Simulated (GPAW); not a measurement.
LiNbO3 (R3c), treated twice.

The structure is trigonal, space group R3c (No. 161). The conventional cell has a = 5.152 Å, b = 5.152 Å, c = 13.869 Å, α = 90.00°, β = 90.00°, γ = 120.00°. Nearest to Li lie 6 O at 2.07 to 2.24 Å. Nearest to Nb lie 6 O at 1.88 to 2.13 Å. Nearest to O lie 2 Nb at 1.88 to 2.13 Å and 2 Li at 2.07 to 2.24 Å. Farther neighbours and most contacts between anions are not listed.

```xyz
10
Lattice="2.5758 1.4871 4.6230 -2.5758 1.4871 4.6230 0.0000 -2.9743 4.6230" Properties=species:S:1:pos:R:3 pbc="T T T"
Li    0.0000    0.0000    3.9041
Li    0.0000    0.0000   10.8386
Nb    0.0000    0.0000    0.0008
Nb    0.0000    0.0000    6.9353
O    -0.6338   -1.4403    5.5026
O     1.5642    0.1713    5.5026
O    -0.9305    1.2690    5.5026
O    -1.6453   -0.2181    7.8141
O     0.6338    1.5340    7.8141
O     1.0116   -1.3159    7.8141
```

The cell and positions come from the Crystallography Open Database and are kept as given unless a step says otherwise.

The first (GPAW, G0W0 on PBE, PAW, 4×4×4 mesh, 85 bands, screening to 50 eV, Godby-Needs plasmon pole) moved the gap on the mesh from 3.59 eV to 5.64 eV.

What gap does the second give (GPAW, G0W0 on PBE, PAW, 4×4×4 mesh, 85 bands, screening to 50 eV, multipole)?

5.57 eV, that is −0.07 eV from the first. These two treatments agree here; that need not hold for other pole counts or grids.

These stock PAW sets were not made for GW.

In the G0W0 run levels were corrected at 2 k points alone, so a gap called «on the mesh» is the least over those, and an edge elsewhere would be missed.

Wall times in the study that this comes from, which may hold more runs than are used here (GPAW, PBE, LiNbO3, 10 atoms, k-mesh 4×4×4, cutoff 600 eV), all on 4 MPI ranks of Arm Neoverse V1, shared host:

| run | bands | screening cutoff | frequencies | wall time |
| --- | --- | --- | --- | --- |
| states at fixed density | 95 | – | – | 44 s |
| G0W0 | 85 | 50 eV | plasmon pole | 2.1 min |
| G0W0 | 85 | 50 eV | – | 2.4 min |

Each time is that of one step. Some steps read the files of earlier runs, which need not all be listed here.

[Paths, hosts, dates, memory and timing lines, banners, echoed tables and standing remarks are left out of the program output.]

[Logs are printed without paths, hosts, clocks, repeated set-up lines and the standing remarks that a program may print on its own settings, such as how far it seeks lower states.]

[Runs of the session that timed out or met a known fault of the program may be left out.]

[Hosts, paths, dates, database ids (printed as entryN), source tags and the programs' standing remarks are cut or masked in the printed files.]
